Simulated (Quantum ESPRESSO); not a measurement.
Entries from a set of simulations; values are calculated unless marked as measured.

```
BP (F-43m): what a setting does to the phonons
1.0
    -2.24341    0.00000    2.24341
     0.00000    2.24341    2.24341
    -2.24341    2.24341    0.00000
B P
1 1
Direct
  0.00000 0.00000 0.00000
  0.25000 0.25000 0.25000
# method: DFT LDA, scalar-relativistic, plane waves, PseudoDojo norm-conserving pseudopotentials
# program: Quantum ESPRESSO 7.5
# settings of one run: cutoff 76 Ry, 12×12×12 k-mesh, fixed occupations, response threshold 1.00e-18, field response on, q point (0, 0, 0)
# notes: These are harmonic frequencies at zero temperature: anharmonic shifts and linewidths and thermal expansion are left out.
# space group after relaxation: F-43m
# volume per atom: 11.3 Å³
# gap on the k-mesh: 1.16 eV
# highest optical zone-centre mode (no LO-TO term): 821.4 cm⁻¹
# highest mode moved by the LO-TO term: 828.8 cm⁻¹
# mean high-frequency dielectric constant: 9.16
# largest Born charge in size (third of the trace): 0.646 e
# mean static dielectric constant: 9.33
# imaginary optical modes at the zone centre (no q mesh in this session): none
# shift between the two tightest values of ecutwfc: 0.040 cm⁻¹
# shift between the two tightest values of k divisions: 0 cm⁻¹
# shift between the two tightest values of ecutrho/ecutwfc: 0 cm⁻¹
# shift between the two tightest values of conv_thr: 0 cm⁻¹
# shift between the two tightest values of tr2_ph: 0 cm⁻¹
# cheapest settings within 5 cm⁻¹ each: 27 Ry, 6×6×6 k-points, tr2_ph 1e-12
```

Wall times in the study that this comes from, which may hold more runs than are used here (LDA, BP, 2 atoms), on shared hosts:

| program | run | k-mesh | cutoff | hardware | runs | wall time |
| --- | --- | --- | --- | --- | --- | --- |
| Quantum ESPRESSO's pw.x | SCF | 2×2×2 to 16×16×16 | 27 Ry to 95 Ry | 4 MPI ranks of Arm Neoverse N1 | 25 | 0.99 to 17 s each |
| Quantum ESPRESSO's pw.x | cell relaxation | 12×12×12 | 76 Ry | 4 MPI ranks of Arm Neoverse N1 | 1 | 34 s |
| Quantum ESPRESSO's ph.x | phonons by linear response | 6×6×6 to 16×16×16 | 27 Ry to 95 Ry | 4 MPI ranks of Arm Neoverse N1 | 18 | 2.3 s to 3.6 min each |
| Quantum ESPRESSO's dynmat.x | zone-centre modes, IR and Raman | 12×12×12 | 76 Ry | 1 thread of Arm Neoverse N1 | 2 | 0.48 s each |
| Quantum ESPRESSO's ph.x | phonons by linear response (altered settings) | 2×2×2 to 12×12×12 | 27 Ry to 76 Ry | 4 MPI ranks of Arm Neoverse N1 | 15 | 9.6 s to 1.9 min each |

Each time is that of one step. Some steps read the files of earlier runs, which need not all be listed here.

[Host names and launcher messages were left out of these logs when they were recorded.]

[Logs are printed without paths, hosts, clocks, repeated set-up lines and the standing remarks that a program may print on its own settings, such as how far it seeks lower states.]

[Hosts, paths, dates, database ids (printed as entryN), source tags and the programs' standing remarks are cut or masked in the printed files.]
